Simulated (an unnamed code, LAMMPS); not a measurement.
**Relaxing free surface of aqueous Na+ and H2PO4-, 5.3 mol of salt per kg of water, from a frame at 280 K (158 atoms)**

Wanted: the relaxed structure of free surface of aqueous Na+ and H2PO4-, 5.3 mol of salt per kg of water, from a frame at 280 K (158 atoms) and its electronic structure.

Program: the unnamed code. Level of theory: Kohn-Sham DFT, LDA, PAW (set soft_2), plane waves. Results are calculated unless marked as measured.

This is a report of a sequence of runs, with most program output left out.

## 1. Set-up

The cell holds 158 atoms: 58 O, 4 P, 92 H and 4 Na. Cell: a = 10.681 Å, b = 10.681 Å, c = 24.792 Å, α = 90.0°, β = 90.0°, γ = 90.0°. 42 H2O, 4 Na+, 4 H2PO4- placed at random, at 1.41 g/cm³, as a film with 12 Å of vacuum; overlaps pushed apart, then 10 ps at 320 K with Joung-Cheatham ions (J. Phys. Chem. B 112, 9020 (2008)); MMFF94 bonds, angles, torsions, charges and radii (Halgren, J. Comput. Chem. 17, 490 (1996)) in harmonic and 12-6 forms; SPC/E water (Berendsen, Grigera and Straatsma, J. Phys. Chem. 91, 6269 (1987)). Snapshot after 20 ps at 280 K and fixed volume. Vacuum lies along c.

What the set-up can't give: The network of contacts between molecules at the start is that of the classical potential that made the cell. The concentration wasn't checked against solubility and may exceed it. The functional has no dispersion term, which matters for the binding between molecules or layers, where LDA binds through overlap of densities alone. The Brillouin zone is sampled at Γ only, in a cell whose shortest periodic width is 11 Å.

## 2. The classical run that made the cell

A classical potential makes the cell.

This step: classical MD, Joung-Cheatham ions (J. Phys. Chem. B 112, 9020 (2008)); MMFF94 bonds, angles, torsions, charges and radii (Halgren, J. Comput. Chem. 17, 490 (1996)) in harmonic and 12-6 forms; SPC/E water (Berendsen, Grigera and Straatsma, J. Phys. Chem. 91, 6269 (1987)) (LAMMPS 22 Jul 2025 - Update 4).

File in.lmp:

```
# free surface of aqueous Na+ and H2PO4-, 5.3 mol of salt per kg of water
units real
atom_style full
boundary p p p
bond_style harmonic
angle_style harmonic
dihedral_style opls
improper_style harmonic
special_bonds lj 0 0 0.5 coul 0 0 0.75
read_data data.lmp
neigh_modify delay 0 every 1 check yes one 4000
comm_modify cutoff 12.0
timestep 0.5
thermo_style custom step time temp pe press density
thermo_modify norm yes
# push overlapping molecules apart
pair_style soft 2.6
pair_coeff * * 0.0
variable a equal ramp(1,60)
fix ad all adapt 1 pair soft a * * v_a
velocity all create 320 574843 mom yes dist gaussian
fix lim all nve/limit 0.03
fix lan all langevin 320 320 50 574844 zero yes
thermo 1000
run 3000 post no
unfix ad
pair_style lj/cut/coul/long 9.0
pair_modify mix arithmetic
pair_coeff 1 1 0.0763 3.0430   # O
pair_coeff 2 2 0.2596 3.1940   # P
pair_coeff 3 3 0.0763 3.0960   # O
pair_coeff 4 4 0.0100 1.2000   # H
pair_coeff 5 5 0.1553 3.1660   # O
pair_coeff 6 6 0.0000 1.0000   # H
# [... 20 lines left out ...]
compute msd all msd com yes
thermo 5000
fix md all nvt temp 280 280 100
run 20000 post no
print "== T280: mean square displacement over the hold $(c_msd[4]:%.2f) A^2"
unfix md
uncompute msd
write_dump all custom T280.dump id type xs ys zs modify sort id
```

On the command line:

```
lmp -in in.lmp -log none -nocite
```

The input also reads data.lmp (atoms, bonds and types; not printed here).

## 3. Single point at the start

A single point comes first, to see the forces before anything moves.

File input.yaml:

```yaml
crystal:
  lattice:
    - [10.68097, 0.0, 0.0]
    - [0.0, 10.68097, 0.0]
    - [0.0, 0.0, 24.79202]
  atoms:
    - { symbol: O, position: [0.75998, 0.48302, 0.45425] }
    - { symbol: P, position: [0.81853, 0.58788, 0.4922] }
    - { symbol: O, position: [0.94215, 0.53266, 0.51518] }
    - { symbol: O, position: [0.86511, 0.69128, 0.452] }
    - { symbol: O, position: [0.71087, 0.62578, 0.52852] }
    - { symbol: H, position: [0.82735, 0.42824, 0.44104] }
    - { symbol: H, position: [0.93199, 0.65821, 0.42994] }
    - { symbol: O, position: [0.67378, 0.8658, 0.66126] }
    - { symbol: P, position: [0.74475, 0.96367, 0.62208] }
    - { symbol: O, position: [0.85292, 0.02386, 0.65345] }
    - { symbol: O, position: [0.79438, 0.87202, 0.57634] }
    - { symbol: O, position: [0.64282, 0.03946, 0.59706] }
    - { symbol: H, position: [0.58639, 0.85444, 0.64793] }
    - { symbol: H, position: [0.77478, 0.90917, 0.54305] }
    - { symbol: O, position: [0.44765, 0.68421, 0.44775] }
    - { symbol: P, position: [0.34033, 0.74627, 0.41327] }
    - { symbol: O, position: [0.28484, 0.65004, 0.37554] }
    - { symbol: O, position: [0.24344, 0.76847, 0.45975] }
    - { symbol: O, position: [0.39554, 0.8691, 0.39345] }
    - { symbol: H, position: [0.4742, 0.74814, 0.47287] }
    - { symbol: H, position: [0.23678, 0.68007, 0.47353] }
    - { symbol: O, position: [0.69369, 0.31709, 0.36242] }
    - { symbol: P, position: [0.60814, 0.20777, 0.38788] }
    - { symbol: O, position: [0.69324, 0.10434, 0.40278] }
    - { symbol: O, position: [0.56742, 0.26804, 0.44097] }
    - { symbol: O, position: [0.49708, 0.17431, 0.35366] }
    - { symbol: H, position: [0.78277, 0.28417, 0.36546] }
    - { symbol: H, position: [0.60359, 0.21573, 0.46976] }
    - { symbol: O, position: [0.93171, 0.87111, 0.73448] }
    - { symbol: H, position: [0.93337, 0.87594, 0.77475] }
    - { symbol: H, position: [0.87805, 0.93996, 0.71989] }
    - { symbol: O, position: [0.52363, 0.45863, 0.64187] }
    [... 120 atom lines left out ...]
    - { symbol: H, position: [0.66378, 0.16318, 0.55702] }
    - { symbol: H, position: [0.74174, 0.29113, 0.54391] }
    - { symbol: Na, position: [0.44589, 0.99439, 0.55529] }
    - { symbol: Na, position: [0.5323, 0.48556, 0.44246] }
    - { symbol: Na, position: [0.04917, 0.96193, 0.66032] }
    - { symbol: Na, position: [0.56996, 0.95886, 0.35422] }
kpoints:
  mp_grid: { grid: [1, 1, 1] }
hamiltonian:
  xc: lda
scf:
  occupations: { method: fixed }
output:
  forces: true
  populations: true
  dos:
    method: { smearing: { sigma: 0.08 } }
    de: 0.1
    projected: { site_lists: { H: [H], Na: [Na], O: [O], P: [P] } }
  eigenvalues: true
```

On the command line:

```
dft run input.yaml --threads 4 --pin off --max-ram 8192MiB --backend cpu --events-out ev --progress --plain --runs-dir out
```

Wall time 41 s (4 threads of Arm Neoverse V2, shared host); peak memory 3.1 GiB; 2.7 min of CPU time.

Read from the output:

* free energy: -42442.5613 eV
* free energy per atom: -268.6238 eV/atom
* SCF cycles: 9
* r.m.s. force component: 0.6257 eV/Å
* longest force: 3.286 eV/Å
* Fermi energy: -3.426 eV
* gap (highest filled to lowest empty level): 3.945 eV
* spilling of the projection: 0.01127

The r.m.s. force component of 0.63 eV/Å sets the starting point.

Neighbours are counted within 1.21 Å (H-O), 2.77 Å (O-Na), 2.02 Å (O-P).

Length of the force by element and coordination:

```tsv
element	coordination	atoms	mean length of the force (eV/Å)	spread	least	most
H	all	92	0.803	0.474	0.0916	3.29
Na	all	4	0.546	0.274	0.195	0.963
Na	5	2	0.724	0.239	0.484	0.963
Na	6	2	0.369	0.173	0.195	0.542
O	all	58	1.06	0.637	0.168	3.17
O	1	3	1.96	0.437	1.39	2.45
O	2	38	1.07	0.637	0.168	3.17
O	3	17	0.873	0.514	0.181	2.18
P	all	4	1.90	0.470	1.26	2.59
```

## 4. Relaxation

The atoms are relaxed in the fixed cell, aiming at the force tolerance of the input.

input.yaml, the sections that differ from step 3:

```yaml
output:
  forces: true
relax:
  f_tol: 0.05
  max_steps: 200
# crystal, kpoints, hamiltonian, scf: as in step 3
```

The job ended after 7.3 min (4 threads; peak memory 2.7 GiB).

Step by step (22 of 32):

```tsv
step	energy less that of the first step (eV)	largest force component (eV/Å)
1	0.0000	3.0240
2	-4.6608	1.5763
4	-8.5498	0.8001
5	-9.1539	1.0490
7	-9.8645	0.6316
8	-10.1279	0.2757
10	-10.5478	0.8697
11	-10.7220	0.3619
13	-10.9866	0.1857
14	-11.0903	0.2697
16	-11.2003	0.2973
17	-11.2662	0.6192
19	-11.4217	0.4411
20	-11.4819	0.4764
22	-11.5094	0.2200
23	-11.5461	0.1272
25	-11.5708	0.1072
26	-11.5711	0.9852
28	-11.5899	0.1207
29	-11.5916	0.1018
31	-11.5934	0.0196
32	-11.5934	0.0196
```

Relaxation steps 22, 27 were tried and not accepted.

The atoms that moved most (Å):

```tsv
atom	dx	dy	dz	length
H37	1.628	-0.797	-1.044	2.092
H91	-0.846	-1.122	-1.301	1.915
H39	0.375	1.593	0.926	1.881
O35	1.043	-0.355	-1.177	1.612
O89	-0.160	-0.405	-1.448	1.512
O98	-0.097	-0.195	-1.398	1.415
H100	-0.137	-0.018	-1.404	1.411
O71	-0.418	0.456	-1.267	1.410
```

The relaxation changed the energy by -73.4 meV/atom, and atoms moved by 0.69 Å r.m.s., 2.1 Å at most.

## 5. Local order after relaxation

Normalised to the volume that the atoms fill. g(r), total and by pair (bins of 0.2 Å):

```tsv
r (Å)	total	H-H	H-O	H-Na	H-P	O-O	O-Na
0.90	1.49	0.00	3.48	0.00	0.00	0.00	0.00
1.10	3.35	0.00	7.83	0.00	0.00	0.00	0.00
1.30	0.22	0.00	0.53	0.00	0.00	0.00	0.00
1.50	1.43	1.17	1.62	0.00	0.00	0.00	0.00
1.70	1.33	1.48	1.89	0.00	0.00	0.00	0.00
1.90	0.52	1.17	0.30	0.00	0.00	0.00	0.00
2.10	0.69	1.96	0.00	0.00	0.78	0.00	0.00
2.30	0.68	1.29	0.00	0.33	2.11	0.07	8.80
2.50	1.03	0.91	0.22	0.85	2.02	3.85	1.43
2.70	1.08	0.73	0.74	2.53	2.48	2.60	0.82
2.90	1.15	0.87	1.58	3.28	0.90	0.38	0.00
3.10	1.47	0.75	2.16	3.11	0.97	1.04	0.62
3.30	1.16	0.94	1.50	0.51	0.17	1.03	0.78
3.50	1.25	1.26	1.27	0.91	1.04	0.98	1.40
3.70	1.12	1.10	1.08	0.68	1.22	1.09	1.94
3.90	1.19	1.34	1.03	1.08	2.29	1.10	1.15
4.10	1.13	1.25	0.93	0.77	2.06	1.21	2.24
4.30	1.05	0.95	1.00	1.09	1.61	1.33	1.12
4.50	0.99	0.98	0.90	1.65	0.63	1.17	1.01
4.70	0.97	0.96	0.94	1.00	0.83	1.10	1.18
4.90	0.93	0.79	1.06	1.06	1.07	0.86	0.85
5.10	1.02	0.98	1.08	1.13	1.14	0.85	0.89
5.30	0.97	0.97	0.98	0.72	1.19	0.91	0.51
5.50	1.05	1.00	1.06	1.46	1.16	1.01	1.06
5.70	0.90	0.89	0.89	0.73	0.74	0.95	1.08
5.90	0.97	0.98	0.92	1.07	1.22	1.01	1.18
6.10	0.98	0.99	0.98	1.04	0.84	1.02	1.03
6.30	0.92	0.80	0.95	0.93	1.16	1.04	0.44
```

## 6. Single point at the relaxed geometry

One more single point at the end of the walk gives the fuller output and checks the residual forces.

File input.yaml:

```yaml
crystal:
  lattice:
    - [10.68097, 0.0, 0.0]
    - [0.0, 10.68097, 0.0]
    - [0.0, 0.0, 24.79202]
  atoms:
    - { symbol: O, position: [0.81979, 0.45422, 0.46682] }
    - { symbol: P, position: [0.86383, 0.56746, 0.50045] }
    - { symbol: O, position: [0.97615, 0.52965, 0.53598] }
    - { symbol: O, position: [0.90366, 0.67527, 0.46143] }
    - { symbol: O, position: [0.75351, 0.60928, 0.53487] }
    - { symbol: H, position: [0.89032, 0.40191, 0.4426] }
    - { symbol: H, position: [0.96917, 0.64049, 0.43078] }
    - { symbol: O, position: [0.65855, 0.8595, 0.64063] }
    - { symbol: P, position: [0.73669, 0.97227, 0.61796] }
    - { symbol: O, position: [0.82159, 0.01798, 0.66343] }
    - { symbol: O, position: [0.82333, 0.9232, 0.57226] }
    - { symbol: O, position: [0.64501, 0.06945, 0.59647] }
    - { symbol: H, position: [0.55446, 0.86221, 0.6354] }
    - { symbol: H, position: [0.8046, 0.94111, 0.52747] }
    - { symbol: O, position: [0.4354, 0.67783, 0.46265] }
    - { symbol: P, position: [0.33396, 0.74523, 0.42841] }
    - { symbol: O, position: [0.27375, 0.64664, 0.39185] }
    - { symbol: O, position: [0.22959, 0.79531, 0.46791] }
    - { symbol: O, position: [0.39021, 0.8533, 0.39775] }
    - { symbol: H, position: [0.5121, 0.73415, 0.48002] }
    - { symbol: H, position: [0.20709, 0.70845, 0.49392] }
    - { symbol: O, position: [0.6986, 0.30055, 0.35824] }
    - { symbol: P, position: [0.62022, 0.20125, 0.39375] }
    - { symbol: O, position: [0.70655, 0.08924, 0.40321] }
    - { symbol: O, position: [0.58807, 0.27187, 0.44568] }
    - { symbol: O, position: [0.50595, 0.16688, 0.36084] }
    - { symbol: H, position: [0.77749, 0.2629, 0.34322] }
    - { symbol: H, position: [0.65522, 0.24296, 0.4828] }
    - { symbol: O, position: [0.92722, 0.85999, 0.72498] }
    - { symbol: H, position: [0.89917, 0.87384, 0.76174] }
    - { symbol: H, position: [0.8729, 0.91845, 0.70135] }
    - { symbol: O, position: [0.51305, 0.50518, 0.63795] }
    [... 120 atom lines left out ...]
    - { symbol: H, position: [0.68741, 0.15278, 0.54796] }
    - { symbol: H, position: [0.7992, 0.25345, 0.53012] }
    - { symbol: Na, position: [0.45524, 0.01058, 0.55418] }
    - { symbol: Na, position: [0.4952, 0.46785, 0.45217] }
    - { symbol: Na, position: [0.06624, 0.01377, 0.67462] }
    - { symbol: Na, position: [0.58413, 0.92471, 0.36852] }
kpoints:
  mp_grid: { grid: [1, 1, 1] }
hamiltonian:
  xc: lda
scf:
  occupations: { method: fixed }
output:
  forces: true
  populations: true
  dos:
    method: { smearing: { sigma: 0.15 } }
    de: 0.1
    projected: { site_lists: { H: [H], Na: [Na], O: [O], P: [P] } }
  eigenvalues: true
  write_density: true
  write_potential: true
  volumetric_format: npy
  elf: true
```

The job ended after 45 s (4 threads; peak memory 3.1 GiB).

The program notes that the exchange-correlation potential is rough where the density is thin.

Read from the output:

```yaml
free_energy: -42454.1546 eV
free_energy_per_atom: -268.6972 eV/atom
scf_cycles: 9
r_m_s_force_component: 0.00411 eV/Å
longest_force: 0.02545 eV/Å
fermi_energy: -3.617 eV
spacing_of_highest_filled_and_lowest_empty_level: 4.546 eV
spilling_of_the_projection: 0.01048
```

Löwdin charges by element (they lack the spilled electrons, 0.033 e an atom on average):

```tsv
element	coordination	atoms	mean charge (e)	spread	least	most
H	all	92	0.378	0.0137	0.355	0.431
Na	all	4	0.768	0.007	0.760	0.779
O	all	58	-0.710	0.0534	-0.828	-0.621
P	all	4	2.13	0.0036	2.13	2.14
```

States in the cell by windows of 1 eV, zero at the Fermi level; the larger projections on atomic orbitals stand beside the total:

```tsv
from (eV)	to (eV)	total	O p	H s
-10	-9	0.6	0.4	0.1
-9	-8	8.2	5.1	1.5
-8	-7	39.5	27.4	10.6
-7	-6	44.8	31.3	12.1
-6	-5	21.0	14.9	3.5
-5	-4	31.8	24.0	2.6
-4	-3	36.8	30.1	2.1
-3	-2	44.0	39.4	1.1
-2	-1	74.9	72.6	0.3
-1	0	45.4	44.6	0.1
0	1	1.0	1.0	0.0
1	4	0.0	0.0	0.0
4	5	2.7	0.1	1.1
```

With fixed occupations the program's Fermi level is the highest filled level; weight inside the gap is the broadening of levels at its edges.

Between -26 and -10 eV lie 140 more states.

The levels nearest the highest filled one (over half full), pooled over k-points and spins:

```tsv
level less the highest filled one (eV)	occupation
-0.386	2
-0.346	2
-0.316	2
-0.196	2
-0.180	2
0	2
4.55	0
5.05	0
5.47	0
5.83	0
6.13	0
6.18	0
```

Planar average of the electrostatic potential energy along the normal, with the Fermi level as zero, after a running mean with a triangular window 4 Å wide at its base:

```tsv
height (Å)	potential energy (eV)
0.0	6.37
0.7	6.43
1.4	6.49
2.1	6.55
2.8	6.61
3.6	6.68
4.3	6.73
5.0	6.65
5.6	6.17
6.3	5.36
7.0	4.32
7.7	3.39
8.4	2.32
9.1	1.48
9.9	0.77
10.6	0.71
11.3	0.72
12.0	0.95
12.7	1.26
13.4	1.57
14.0	1.57
14.7	1.08
15.6	0.57
16.3	0.91
16.9	2.10
17.6	3.48
18.3	4.56
19.0	5.24
19.7	5.67
20.4	5.91
21.1	6.02
21.9	6.11
22.6	6.17
23.3	6.23
24.0	6.29
24.7	6.35
```

Electrostatic potential energy in the cb plane at fractional x = 0.052, with atoms of O and H and Na within 0.2 Å of it. With pseudopotentials it is smooth inside the atoms' cores, unlike the true potential.

Ten even steps from '0' (-41 eV) to '9' (4 eV), each cell a mean:
```
99999999999971017503002899999999998522689999
99999999999951479866203899999996589888899999
99999999999942799999756899999960028999999999
99999999999888999999988999999950028999999999
99999999995127999999999999999985059999999999
99999999982004899999999999999996158999999999
99999999996211599999999999999998789999999999
99999999999862599999999999999999878899999999
99999999999998995248999999999987202579999999
99999999999999981005999999899851101579999999
99999999999999983017999999888875667899999999
99999999999999997238999999989999999999999999
99999999999999998458999999999999999999999999
99999999999999999999999999999999999999989999
99999999999999999999999999999999999988877999
99999999999999999987889999999999999988878999
99999999999999999998658999999999999999999899
99999999999999999999768779999999999999997368
99999999999999999999984115999999999999996148
99999999999999999999993004999999799999983004
99999999999999999999984148999998689999983000
99999999999999999999982179999999999877897446
99999999999997579999997799999999998511689999
99999999999971017867657999999999998200389999
```
Columns run along c (16.0 Å, from fractional 0.14 to 0.78 of the cell; values clipped at the 3rd and 97th percentile), rows up along b (10.7 Å). Atoms in or near the plane, at fractional coordinates: O at (0.61, 0.87), H at (0.61, 0.77), O at (0.39, 0.59), H at (0.40, 0.49), O at (0.35, 0.99), H at (0.33, 0.91), H at (0.40, 0.97), O at (0.75, 0.15), H at (0.74, 0.24), O at (0.31, 0.77), H at (0.33, 0.70), O at (0.48, 0.19), H at (0.47, 0.10), Na at (0.67, 0.01).

ELF in the cb plane at fractional x = 0.052, with atoms of O and H and Na within 0.2 Å of it. It is the smooth field of the valence electrons, not physical close to the nuclei.

Values, 13 rows by 16 columns, each cell a mean:
```
0.69 0.66 0.72 0.45 0.01 0.19 0.50 0.27 0.30 0.08 0.02 0.00 0.00 0.00 0.00 0.00
0.24 0.18 0.67 0.30 0.03 0.57 0.66 0.53 0.08 0.47 0.12 0.00 0.00 0.00 0.00 0.00
0.16 0.01 0.07 0.02 0.02 0.39 0.83 0.33 0.06 0.26 0.06 0.00 0.00 0.00 0.00 0.00
0.27 0.10 0.02 0.01 0.01 0.06 0.41 0.20 0.02 0.02 0.00 0.00 0.00 0.00 0.00 0.00
0.50 0.65 0.16 0.02 0.07 0.18 0.72 0.70 0.13 0.06 0.01 0.00 0.00 0.00 0.00 0.00
0.72 0.66 0.25 0.08 0.44 0.36 0.76 0.64 0.10 0.05 0.00 0.00 0.00 0.00 0.00 0.00
0.43 0.69 0.07 0.14 0.60 0.26 0.15 0.10 0.07 0.13 0.03 0.00 0.00 0.00 0.00 0.00
0.10 0.45 0.25 0.03 0.13 0.05 0.04 0.13 0.40 0.62 0.19 0.01 0.00 0.00 0.00 0.00
0.22 0.72 0.54 0.07 0.04 0.07 0.05 0.16 0.40 0.63 0.15 0.01 0.00 0.00 0.00 0.00
0.05 0.25 0.48 0.66 0.26 0.09 0.14 0.03 0.05 0.47 0.36 0.04 0.00 0.00 0.00 0.00
0.03 0.02 0.50 0.71 0.47 0.24 0.71 0.25 0.13 0.68 0.67 0.40 0.03 0.00 0.00 0.00
0.17 0.02 0.35 0.77 0.21 0.31 0.79 0.28 0.18 0.74 0.80 0.65 0.04 0.00 0.00 0.00
0.70 0.34 0.62 0.28 0.01 0.03 0.12 0.34 0.44 0.19 0.19 0.12 0.01 0.00 0.00 0.00
```
Columns run along c (16.0 Å, from fractional 0.35 to 1.00 of the cell), rows up along b (10.7 Å). Atoms in or near the plane, at fractional coordinates: O at (0.61, 0.87), H at (0.61, 0.77), O at (0.39, 0.59), H at (0.40, 0.49), H at (0.40, 0.97), O at (0.75, 0.15), H at (0.74, 0.24), H at (0.78, 0.13), O at (0.48, 0.19), H at (0.47, 0.10), Na at (0.67, 0.01).

Mean Löwdin charges: H +0.38, Na +0.77, O -0.71, P +2.13 e (they miss 1.0 % of the electrons, so they add up to more than the cell's charge). The largest share in the top eV of filled states is O p (99 % of the projected weight), and in the lowest eV of empty states H s (55 % of the projected weight). The potential slopes across the vacuum by 0.088 eV/Å: the slab bears a dipole, and with periodic images along the normal there is no flat vacuum level to read.

A closer look about P2, one of the 4 P atoms: 8 atoms, nearest first, numbered in the order of the input, with positions taken from that point.

```tsv
atom	x	y	z	distance (Å)	Löwdin charge (e)
P2	0.00	0.00	0.00	0.00	2.14
O5	-1.18	0.45	0.85	1.52	-0.78
O3	1.20	-0.40	0.88	1.54	-0.79
O1	-0.47	-1.21	-0.83	1.54	-0.75
O4	0.43	1.15	-0.97	1.56	-0.74
H7	1.13	0.78	-1.73	2.20	0.36
H6	0.28	-1.77	-1.43	2.29	0.36
H49	0.89	-1.94	1.23	2.47	0.37
```

## 7. Results

```
energy change in the relaxation                  : -73.38 meV/atom
r.m.s. displacement                              : 0.695 Å
largest displacement                             : 2.092 Å
free energy per atom                             : -268.6972 eV/atom
r.m.s. force component                           : 0.00411 eV/Å
gap (highest filled to lowest empty level) : 4.546 eV
wall time of the 3 DFT runs                      : 8.7 min
```

**Reading.** Relaxation lowers the energy by 73.4 meV/atom and moves atoms by 0.69 Å r.m.s.; the r.m.s. force component goes from 0.63 to 0.0041 eV/Å, and the gap from 3.95 to 4.55 eV. First to last step the energy falls by 11.593 eV; the largest move, 2.09 Å, is that of H37. Filled and empty levels are parted by 4.55 eV (at Γ alone); a local or semilocal functional tends to put such gaps too low.

What to keep in mind: The network of contacts between molecules at the start is that of the classical potential that made the cell; in DFT atoms moved by 0.69 Å r.m.s. The slab bears a dipole and has periodic images along its normal, so a spurious field crosses the vacuum.

[Logs are printed without paths, hosts, clocks, repeated set-up lines and the standing remarks that a program may print on its own settings, such as how far it seeks lower states.]

[Hosts, paths, dates, database ids (printed as entryN), source tags and the programs' standing remarks are cut or masked in the printed files.]

[The MMFF94 radii named for the starting cell were scaled by 0.96; in molecules described by MMFF94, hydrogen bound to N, O or S took a small fixed 12-6 site in their place.]
